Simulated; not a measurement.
# Starting-point dependence of the GW gap of HfS2 (P-3m1)

How much of the starting functional survives in the G0W0 gap of HfS2 (P-3m1)?

Main program and level: unnamed code; G0W0 on several functionals, plane waves, PAW.

In doubt: masses and optical values from hybrid runs of this build are listed as unsure (step 4), which bears on the screening that GW takes from such a start.

**1. The structure**

It takes space group P-3m1 (No. 164, trigonal). The conventional cell has a = 3.635 Å, b = 3.635 Å, c = 5.850 Å, α = 90.00°, β = 90.00°, γ = 120.00°. Nearest to Hf lie 6 S at 2.55 Å. Nearest to S lie 3 Hf at 2.55 Å. Farther neighbours and most contacts between anions are not listed.

Geometry: measured lattice cell, ions relaxed with PBE; the structure entry is the Materials Project's. The runs that relaxed it are not among those shown. Spin-orbit coupling is left out unless a step names it.

**2. G0W0 on LDA**

G0W0 replaces the xc potential by the self-energy, built once from these orbitals. Only a window of levels is corrected, while the sums run over the empty bands that the input names. This step takes PAW set soft_1 files.

This step: G0W0 on LDA, plane waves, PAW; PAW set soft_1.

Input file input.yaml:

```yaml
crystal:
  lattice:
    - [3.635, 0.0, 0.0]
    - [-1.8175, 3.148002, 0.0]
    - [0.0, 0.0, 5.85]
  atoms:
    - { symbol: Hf, position: [0.0, 0.0, 0.0] }
    - { symbol: S, position: [0.6666666667, 0.3333333333, 0.753059903] }
    - { symbol: S, position: [0.3333333333, 0.6666666667, 0.246940097] }
kpoints:
  mp_grid: { grid: [6, 6, 4] }
hamiltonian:
  xc: lda
  pseudopotentials: { kind: paw, paw: { folder: soft_1 }, xc_functional: pbe }
scf:
  occupations: { method: fixed }
gw:
  n_empty_bands: 199
  ecut_chi: 120
  qp_bands: [v2, c2]
  qp_kpoints: band_edges
  screening: { model: contour_deformation }
```

On the command line:

```bash
$ dft run input.yaml --threads 3 --pin off --max-ram 92160MiB --backend cuda --events-out ev --progress --plain --runs-dir out --devices 1 --max-vram 13GiB
```

Numbers of over 12 decimals in the logs are rounded to 6 here.

Log:

```text
GPUs: using 1 of 1 available (devices: 1).
Engine: dft, x86_64-unknown-linux-gnu
Pseudopotentials: kind: paw
Pseudopotential: Hf, paw, valence charge 26, recommended cutoff 420 eV (normal), soft_1/Hf.paw
Pseudopotential: S, paw, valence charge 6, recommended cutoff 420 eV (normal), soft_1/S.paw
Functional definition: SPW92
  exchange = slater_x
  correlation = pw_c
device memory: the entry about to start is reckoned to put 0.7 GiB on a device that reports 56.7 GiB free (of which the cap on the GPU budget leaves the run 13.0 GiB)
GPU FFT provider: cuFFT
GPU libraries: cuBLAS 13.8.2, cuFFT 12.4.0, cuSOLVER 12.3.4
Crystal: 3 atoms, lattice volume = 66.941 Å³
Basis set: ecut = 420 eV, 1315 PW (Γ)
Bands: 23, of which v1, the nominal top of the filled ones, is band 19 counted from 1 (18 counted from 0)
Symmetry: 12 space group operations
Space group: P-3m1 (ITA 164), of the structure as read, at distance tolerance 4.1e-5 Å
k-points: 24 of 144
Non-local potential: Hf, projectors of the file, l = 0: 3, l = 1: 2, l = 2: 2, l = 3: 3
Non-local potential: S, projectors of the file, l = 0: 2, l = 1: 2, l = 2: 1
PAW form: soft (Blöchl's): semilocal exchange-correlation on the pseudo side does not see the compensation charge
PAW frozen core: Hf, regenerated for the run's functional, and the local potential with it (the file was generated under x = pbe(κ = 0.804, μ = 0.219515), c = pbe(β = 0.066725))
PAW frozen core: S, regenerated for the run's functional, and the local potential with it (the file was generated under x = pbe(κ = 0.804, μ = 0.219515), c = pbe(β = 0.066725))
PAW one-centre angular grid: Hf, 590 points (default); XC on 64 Gauss nodes
PAW one-centre angular grid: S, 110 points (default); XC on 64 Gauss nodes
Initial density: superposition of atomic densities (chi_scale 0.1, normalization cell, long waves kept (reshape's long-wave potential 0.07 eV rms))
Initial wavefunctions: pseudopotential atomic-orbital guess
GPU buffer pool allocated for 25000 grid points (all kernels)
GPU transforms: local potential and band sums: pruned to the plane-wave sphere, on 25×25×40
Functional: x = slater, c = lda
SCF iter   1: F=—  HF=-17222.999216 eV  |F-HF|=—  |Δ(HF+E_count)|=         —  Δρ=6.22e-2  dr2=7.94e0  ethr=3.10e-3  ⟨swp⟩=4.2  Hψ=2210  notcnv=0  defer=43
preconditioner: auto → Resta (q_TF=auto, 2.483 Å⁻¹)  ε∞=5.1  [insulator: Δε(μ)=0.300 eV  Ē_g=12.312 eV  n_scr=22 (ndim 8)  ℏωp=24.9 eV  f_vac=0.023  ε∞_Penn≈5.1]
SCF iter   2: F=—  HF=-17221.480736 eV  |F-HF|=—  |Δ(HF+E_count)|=    1.52e0  Δρ=2.29e-2  dr2=5.87e-1  ethr=3.10e-3  ⟨swp⟩=3.0  Hψ=1269  notcnv=0  defer=37
SCF iter   3: F=—  HF=-17221.287955 eV  |F-HF|=—  |Δ(HF+E_count)|=   1.93e-1  Δρ=1.15e-2  dr2=1.38e-1  ethr=1.55e-3  ⟨swp⟩=2.0  Hψ=964  notcnv=0  defer=43
SCF iter   4: F=—  HF=-17221.251365 eV  |F-HF|=—  |Δ(HF+E_count)|=   3.66e-2  Δρ=5.20e-3  dr2=1.92e-2  ethr=3.62e-4  ⟨swp⟩=2.0  Hψ=1061  notcnv=0  defer=43
SCF iter   5: F=—  HF=-17221.248568 eV  |F-HF|=—  |Δ(HF+E_count)|=   2.80e-3  Δρ=1.74e-3  dr2=2.11e-3  ethr=5.05e-5  ⟨swp⟩=2.0  Hψ=1147  notcnv=0  defer=45
SCF iter   6: F=—  HF=-17221.248291 eV  |F-HF|=—  |Δ(HF+E_count)|=   2.77e-4  Δρ=3.60e-4  dr2=1.05e-4  ethr=5.54e-6  ⟨swp⟩=2.0  Hψ=928  notcnv=0  defer=45
SCF iter   7: F=—  HF=-17221.248353 eV  |F-HF|=—  |Δ(HF+E_count)|=   6.25e-5  Δρ=9.41e-5  dr2=1.26e-5  ethr=2.76e-7  ⟨swp⟩=2.0  Hψ=950  notcnv=0  defer=29
SCF iter   8: F=—  HF=-17221.248355 eV  |F-HF|=—  |Δ(HF+E_count)|=   1.25e-6  Δρ=2.25e-5  dr2=3.70e-7  ethr=3.33e-8  ⟨swp⟩=2.0  Hψ=905  notcnv=0  defer=13
SCF iter   9: F=-17221.248355 eV  HF=-17221.248355 eV  |F-HF|=3.16e-9  |Δ(HF+E_count)|=   1.00e-7  Δρ=5.60e-6  dr2=3.15e-8  ethr=2.63e-10  ⟨swp⟩=6.2  Hψ=2250  notcnv=0
SCF 1 converged in 9 iterations: F = -17221.248355 eV  dr2 = 3.15e-8
  greatest PAW one-centre occupation: 0.998 electrons in one spin orbital (limit 2), on the Hf atom at site 0 (counted from 0), in its partial waves of l = 3
device memory: the entry about to start is reckoned to put 0.8 GiB on a device that reports 52.0 GiB free (of which the cap on the GPU budget leaves the run 13.0 GiB)
NSCF: frozen V_eff on 24 k-points, pencils in batches of 32, up to order 92
the band table was solved once the SCF had ended and its energy, with any forces and stress, was formed, with the checks that follow a solve (2774 applications of the Hamiltonian). They found nothing against the state; the energy, forces and stress were not computed again (output.eigenvalues in the input reference)
device memory: the entry about to start is reckoned to put 4.0 GiB on a device that reports 48.0 GiB free (of which the cap on the GPU budget leaves the run 13.0 GiB)
NSCF: frozen V_eff on 24 k-points
G₀W₀ screening: q 1/24
[... further progress lines ...]
SCF converged after 9 iterations
Free energy (F): -17221.248355 eV
Harris-Foulkes:  -17221.248355 eV  (|F-HF|=3.16e-9)
Internal energy: -17221.248355 eV  (E = F + TS)
E sigma→0 (E₀):  -17221.248355 eV
Fermi energy:    8.322577 eV
--- Per-component energies (eV) ---
  E_band       = -241.007067
  E_kinetic    = 616.579483
  E_local      = -9451.035823  (includes V_loc(G=0)·N_el)
  E_nonlocal   = 145.813320
  E_hartree    = 4477.258134
  E_xc         = -439.732206
  E_vxc        = -419.503980  (∫ρ·V_xc dr)
  E_paw        = -8608.468704  (= ΣΔE_a)
  E_vpaw       = -87.369080  (= ΣTr[D̂ρ^β])
  E_aug_tail   = 0.000103  (compensation charges beyond the density's cutoff)
  E_ewald      = -3964.426145
  E_core_change = 2.763483  (= ΣΔE_core)
  E_smearing   = -0.000000  (= −TS)
  E_closure    = -0.000000  (closes the sum)
  Σ components = -17221.248355   (vs F -17221.248355, Δ=0.00e0)
--- Band table (eV; the first three rows and the last of 24) ---
  k-point 0: bands = [... 15 lower, 5.4313, 8.1841, 8.1841, 8.3226, 10.0467, 10.0467, 10.6543, 13.4368]
  k-point 1: bands = [... 15 lower, 5.4532, 7.3827, 8.1085, 8.1085, 10.0229, 10.0229, 10.8427, 13.7337]
  k-point 2: bands = [... 15 lower, 5.4758, 6.3390, 8.0346, 8.0346, 9.9988, 9.9988, 10.9131, 13.9840]
  k-point 23: bands = [... 15 lower, 4.4777, 5.9832, 6.4364, 6.4364, 10.8329, 11.3968, 11.3968, 14.3769]
--- G₀W₀: contour deformation, 7 samples at zero and on the imaginary axis and 1 off it, 144 q-points, 199 empty bands' worth ---
  eigenvalues of the whole cell's RPA ε∞ on this k-mesh (on a slab, of 1 + 4πα/V) = 5.4209, 13.0453, 13.0453; static W/v taken at q = 0 is 0.089901
  bands read: the sum over 218 bands ends inside a degenerate multiplet in 3 slots, whose members it reads at an even weight; the widest, k=1: bands 218 to 219 (counted from 1) at 1/2 each
  gw.qp_kpoints: band_edges: 16 of 24 stored k-points solved, in 1 pass; an edge of the gap read off the rows below is read off those points alone
    valence top: of the k-points left out ik 6 came nearest to being solved in a further pass, in band 19 (counted from 1, as in the quasiparticle table): it holds the edge there only if its correction is more favourable than any solved in that band by at least 0.604 eV; those differ by 0.124 eV
    conduction bottom: of the k-points left out ik 6 came nearest to being solved in a further pass, in band 20 (counted from 1, as in the quasiparticle table): it holds the edge there only if its correction is more favourable than any solved in that band by at least 0.709 eV; those differ by 0.180 eV
    ik  band        ε_KS         Σx   Σc(E_QP)       V_xc       Z   E_QP_lin       E_QP  E_QP is
     0    18      8.1841   -18.6235     1.6730   -16.5480  0.7455     7.7787     7.7817  root
     0    19      8.3226   -18.3534     1.7196   -16.2316  0.7397     7.9171     7.9203  root
     0    20     10.0467   -10.8401    -4.8096   -16.3917  0.7489    10.8034    10.7886  root
     0    21     10.0467   -10.8401    -4.8096   -16.3917  0.7489    10.8034    10.7886  root
     1    18      8.1085   -18.5639     1.7020   -16.4562  0.7446     7.6995     7.7027  root
     1    19      8.1085   -18.5639     1.7020   -16.4562  0.7446     7.6995     7.7027  root
     1    20     10.0229   -10.7906    -4.7962   -16.3255  0.7494    10.7760    10.7616  root
     1    21     10.0229   -10.7906    -4.7962   -16.3255  0.7494    10.7760    10.7616  root
     2    18      8.0346   -18.5128     1.7332   -16.3696  0.7437     7.6213     7.6246  root
     2    19      8.0346   -18.5128     1.7332   -16.3696  0.7437     7.6213     7.6246  root
     2    20      9.9988   -10.7407    -4.7825   -16.2588  0.7500    10.7485    10.7343  root
     2    21      9.9988   -10.7407    -4.7825   -16.2588  0.7500    10.7485    10.7343  root
     3    18      7.5448   -18.0878     1.6591   -16.0727  0.7408     7.1862     7.1889  root
     3    19      8.1975   -18.3335     1.7814   -16.1600  0.7372     7.8023     7.8055  root
     3    20      9.9379   -10.5698    -4.5745   -15.8140  0.7496    10.6191    10.6075  root
     3    21     10.8021   -11.2385    -4.9706   -16.8952  0.7324    11.5024    11.4882  root
     4    18      7.5995   -18.0942     1.6163   -16.1272  0.7418     7.2463     7.2488  root
     4    19      7.8449   -18.1381     1.8613   -15.8835  0.7354     7.4481     7.4517  root
     4    20      9.9126   -10.5160    -4.6030   -15.7956  0.7504    10.6009    10.5892  root
     4    21     10.7980   -11.2696    -4.9306   -16.8776  0.7329    11.4892    11.4754  root
     5    18      7.1918   -17.8212     2.1623   -15.2450  0.7255     6.7726     6.7780  root
     5    19      7.4660   -17.9985     1.6864   -15.9497  0.7398     7.1007     7.1037  root
     5    20      9.8856   -10.5110    -4.5484   -15.7237  0.7520    10.5609    10.5499  root
     5    21     10.8087   -11.2850    -4.9596   -16.9276  0.7322    11.5057    11.4917  root
[...]
20    18      6.1914   -18.4418     2.5446   -15.5238  0.7055     5.8147     5.8180  root
    20    19      6.7243   -18.0749     2.4261   -15.2112  0.7172     6.2802     6.2867  root
    20    20     10.2353   -10.9104    -4.4148   -15.9050  0.7425    10.8246    10.8151  root
    20    21     11.3962   -10.7653    -5.3056   -16.7729  0.7270    12.1145    12.0982  root
    23    18      6.4364   -18.6002     2.4538   -15.7963  0.7050     6.0833     6.0862  root
    23    19      6.4364   -18.6002     2.4538   -15.7963  0.7050     6.0833     6.0862  root
    23    20     10.8329   -10.5150    -5.3287   -16.5899  0.7369    11.5973    11.5792  root
    23    21     11.3968   -10.5476    -5.2608   -16.4815  0.7258    12.0857    12.0698  root
```

Run time: 39 s. Hardware: 1 × NVIDIA H100 80GB HBM3 (shared by 6 runs) with 3 threads of AMD EPYC 7R13 (Zen 3), shared host; peak memory 1.3 GiB.

In the SCF lines HF is the Harris–Foulkes energy and dr2 the Hartree energy of the density residual, in eV; the loop may stop once dr2 is under the threshold and the program's other checks hold. Hψ counts applications of the Hamiltonian.

This step gave:

```yaml
bands_summed: 218
rpa_eps_infinity_on_this_mesh_eigenvalues: 5.421, 13.05, 13.05
plane_waves_in_the_screening_matrix: 197
q_points_in_the_mesh: 144
g0w0_gap_on_the_mesh: 1.829 eV
k_of_the_valence_top: 0, 0, 0
k_of_the_conduction_bottom: 0, -0.5, -0.5
starting_gap_on_the_mesh: 0.8297 eV
z_at_the_valence_top: 0.7397
z_at_the_conduction_bottom: 0.7575
least_direct_g0w0_gap_on_the_computed_points: 2.743 eV
```

The gap on the mesh goes from 0.83 eV to 1.83 eV, a correction of +1.00 eV. Between the two edge states, bare exchange in place of the xc potential would open the gap by 6.83 eV, and correlation takes back 5.83 eV.

**3. G0W0 on PBE**

One-shot GW remembers its start. Another functional's orbitals and levels show by how much.

This step: G0W0 on PBE, plane waves, PAW; PAW set soft_1.

Changes to input.yaml since step 2:

```diff
@@ -12,4 +12,4 @@
 hamiltonian:
-  xc: lda
-  pseudopotentials: { kind: paw, paw: { folder: soft_1 }, xc_functional: pbe }
+  xc: pbe
+  pseudopotentials: { kind: paw, paw: { folder: soft_1 } }
 scf:
```

Log:

```text
GPUs: using 1 of 1 available (devices: 1).
[...]
GPU FFT provider: cuFFT
GPU libraries: cuBLAS 13.8.2, cuFFT 12.4.0, cuSOLVER 12.3.4
Crystal: 3 atoms, lattice volume = 66.941 Å³
Basis set: ecut = 420 eV, 1315 PW (Γ)
Bands: 23, of which v1, the nominal top of the filled ones, is band 19 counted from 1 (18 counted from 0)
[... 1 set-up line as in the run before ...]
[...]
k-points: 24 of 144
[...]
GPU buffer pool allocated for 25000 grid points (all kernels)
[...]
SCF iter   1: F=—  HF=-17532.466025 eV  |F-HF|=—  |Δ(HF+E_count)|=         —  Δρ=5.92e-2  dr2=6.70e0  ethr=3.10e-3  ⟨swp⟩=4.1  Hψ=2213  notcnv=0  defer=43
[...]
SCF iter   9: F=-17531.001209 eV  HF=-17531.001209 eV  |F-HF|=1.52e-7  |Δ(HF+E_count)|=   1.86e-6  Δρ=8.67e-6  dr2=6.64e-8  ethr=2.63e-10  ⟨swp⟩=7.5  Hψ=2521  notcnv=0
SCF 1 converged in 9 iterations: F = -17531.001209 eV  dr2 = 6.64e-8
[...]
NSCF: frozen V_eff on 24 k-points, pencils in batches of 32, up to order 92
[...]
NSCF: frozen V_eff on 24 k-points
G₀W₀ screening: q 1/24
[... further progress lines ...]
SCF converged after 9 iterations
Free energy (F): -17531.001209 eV
[...]
Internal energy: -17531.001209 eV  (E = F + TS)
E sigma→0 (E₀):  -17531.001209 eV
Fermi energy:    8.551468 eV
[...]
--- Band table (eV; the first three rows and the last of 24) ---
  k-point 0: bands = [... 15 lower, 5.6909, 8.4037, 8.4037, 8.5515, 10.4421, 10.4421, 11.0642, 13.8288]
  k-point 1: bands = [... 15 lower, 5.7126, 7.6572, 8.3303, 8.3303, 10.4188, 10.4188, 11.2460, 14.0475]
  k-point 2: bands = [... 15 lower, 5.7351, 6.6548, 8.2585, 8.2585, 10.3952, 10.3952, 11.3203, 14.2898]
  k-point 23: bands = [... 15 lower, 4.7679, 6.2576, 6.6836, 6.6836, 11.2409, 11.7936, 11.7936, 14.7194]
[...]
0    18      8.4037   -18.6831     1.7552   -16.3914  0.7492     7.8620     7.8673  root
     0    19      8.5515   -18.4225     1.7995   -16.0859  0.7435     8.0087     8.0144  root
     0    20     10.4421   -10.7833    -4.6981   -15.9370  0.7537    10.9026    10.8977  root
     0    21     10.4421   -10.7833    -4.6981   -15.9370  0.7537    10.9026    10.8977  root
     1    18      8.3303   -18.6264     1.7832   -16.3022  0.7483     7.7837     7.7893  root
     1    19      8.3303   -18.6264     1.7832   -16.3022  0.7483     7.7837     7.7893  root
     1    20     10.4188   -10.7349    -4.6853   -15.8722  0.7542    10.8756    10.8709  root
     1    21     10.4188   -10.7349    -4.6853   -15.8722  0.7542    10.8756    10.8709  root
[...]
23    18      6.6836   -18.6496     2.5278   -15.6034  0.7088     6.1584     6.1653  root
    23    19      6.6836   -18.6496     2.5278   -15.6034  0.7088     6.1584     6.1653  root
    23    20     11.2409   -10.4860    -5.1872   -16.1276  0.7416    11.7009    11.6953  root
    23    21     11.7936   -10.5415    -5.1234   -16.0866  0.7307    12.2205    12.2153  root
```

It took 30 s on 1 × NVIDIA H100 80GB HBM3 (shared by 6 runs) with 3 threads; peak memory 1.3 GiB.

Numbers from this step:

| Quantity | Value |
| --- | --- |
| bands summed | 218 |
| RPA ε∞ on this mesh (eigenvalues) | 4.989, 11.45, 11.45 |
| plane waves in the screening matrix | 197 |
| q-points in the mesh | 144 |
| G0W0 gap on the mesh | 1.858 eV |
| k of the valence top | 0, 0, 0 |
| k of the conduction bottom | 0, -0.5, -0.5 |
| starting gap on the mesh | 0.9897 eV |
| Z at the valence top | 0.7435 |
| Z at the conduction bottom | 0.7620 |
| least direct G0W0 gap on the computed points | 2.779 eV |

Against the run with 6×6×4 mesh, 199 empty bands, screening to 120 eV, PAW set soft_1 files on LDA, the gap moves by +0.03 eV, while the start moved by +0.16 eV.

**4. G0W0 on HSE06**

This step: G0W0 on HSE06, plane waves, PAW; PAW set soft_1.

Changes to input.yaml since step 3:

```diff
@@ -12,3 +12,3 @@
 hamiltonian:
-  xc: pbe
+  xc: hse06
   pseudopotentials: { kind: paw, paw: { folder: soft_1 } }
```

Log:

```text
GPUs: using 1 of 1 available (devices: 1).
[...]
davidson cushion auto → on  (no smearing: the cushion is to keep the highest requested band from converging to the state above it; pin scf.eigensolver.cushion to override)
[...]
GPU FFT provider: cuFFT
GPU libraries: cuBLAS 13.8.2, cuFFT 12.4.0, cuSOLVER 12.3.4
Crystal: 3 atoms, lattice volume = 66.941 Å³
Basis set: ecut = 420 eV, 1315 PW (Γ)
[...]
1    20     10.8307   -10.3286    -4.4941   -15.0447  0.7885    11.0534    11.0527  root
     1    21     10.8307   -10.3286    -4.4941   -15.0447  0.7885    11.0534    11.0527  root
[...]
23    18      5.9617   -18.6404     2.2605   -16.2387  0.7536     5.8199     5.8204  root
    23    19      5.9617   -18.6404     2.2605   -16.2387  0.7536     5.8199     5.8204  root
    23    20     11.7472   -10.0703    -4.9061   -15.1439  0.7785    11.9152    11.9147  root
    23    21     12.3227   -10.1182    -4.8310   -15.0976  0.7697    12.4717    12.4712  root
[key lines of the parts left out:]
Free energy (F): -17532.651279 eV
Fermi energy:    8.020066 eV
```

The job ended after 73 s (1 × NVIDIA H100 80GB HBM3 (shared by 6 runs) with 3 threads; peak memory 1.6 GiB).

This step gave:

* bands summed: 218
* RPA ε∞ on this mesh (eigenvalues): 4.112, 7.593, 7.593
* plane waves in the screening matrix: 197
* G0W0 gap on the mesh: 2.228 eV
* k of the valence top: 0, 0, 0
* k of the conduction bottom: 0, -0.5, -0.5
* starting gap on the mesh: 1.817 eV
* least direct G0W0 gap on the computed points: 3.196 eV

Against the run with 6×6×4 mesh, 199 empty bands, screening to 120 eV, PAW set soft_1 files on PBE, the gap moves by +0.37 eV, while the start moved by +0.83 eV.

**5. Side by side**

All on the 6×6×4 mesh with 199 empty bands and screening to 120 eV. Times are wall times on 1 × NVIDIA H100 80GB HBM3 (shared by 6 runs) with 3 threads of AMD EPYC 7R13 (Zen 3), shared host, good to a factor of about two.

```
start  starting gap (eV)  shift (eV)  G0W0 gap (eV)  RPA ε∞ (harmonic mean)  Z (valence, conduction)  time
  LDA               0.83       +1.00           1.83                    8.88               0.74, 0.76  39 s
  PBE               0.99       +0.87           1.86                    8.00               0.74, 0.76  30 s
HSE06               1.82       +0.41           2.23                    5.92               0.78, 0.80  73 s
```

The parts of the quasiparticle energy at the two band edges (eV; QP = start + Σx + Σc − Vxc):

```
  run               edge  start      Σx     Σc     Vxc     Z     QP
  LDA        valence top   8.32  -18.35   1.72  -16.23  0.74   7.92
  LDA  conduction bottom   9.15  -10.13  -4.11  -14.84  0.76   9.75
  PBE        valence top   8.55  -18.42   1.80  -16.09  0.74   8.01
  PBE  conduction bottom   9.54  -10.06  -4.03  -14.42  0.76   9.87
HSE06        valence top   8.02  -18.41   1.66  -16.54  0.78   7.80
HSE06  conduction bottom   9.84   -9.60  -3.94  -13.73  0.80  10.03
```

For a hybrid start, Vxc holds its share of exact exchange.

**6. Summary of results**

| Property | Result |
| --- | --- |
| G0W0@LDA | 1.83 eV (start 0.83 eV) |
| G0W0@PBE | 1.86 eV (start 0.99 eV) |
| G0W0@HSE06 | 2.23 eV (start 1.82 eV) |
| known limits | not at the basis limit; no spin-orbit coupling; coarse k mesh |

In words: The starting gaps span 0.99 eV and the G0W0 gaps 0.40 eV. Between LDA and HSE06, 0.40 eV of the 0.99 eV survives, 40 %. HSE06 screens less than LDA (ε∞ 5.92 against 8.88). Of the 0.40 eV by which its G0W0 gap is higher, the correlation part gives +0.24 eV, and exchange with the one-particle terms, which follow the orbitals, +0.16 eV. The smallest correction, +0.41 eV, is on HSE06, the start nearest to reproducing itself. Bands and cutoff are finite, so the gap is not at the basis limit. The miss can reach some tenths of an eV and take either sign; the mesh is an error of its own. The 6×6×4 mesh is coarse for this cell (its supercell is 22 Å along the shortest edge). The RPA ε∞ on it, from the LDA start, is 5.42 and 13.05; such meshes misread the long-range screening, most where the gap is narrow. The many-body steps are scalar-relativistic: spin-orbit coupling is not in them.

[Paths, hosts, dates, memory and timing lines, banners, echoed tables and standing remarks are left out of the program output.]

[Logs are printed without paths, hosts, clocks, repeated set-up lines and the standing remarks that a program may print on its own settings, such as how far it seeks lower states.]

[Runs of the session that timed out or met a known fault of the program may be left out.]

[Cells called generated may have been cut or substituted from an entry of the Crystallography Open Database or the Materials Project.]

[Hosts, paths, dates, database ids (printed as entryN), source tags and the programs' standing remarks are cut or masked in the printed files.]
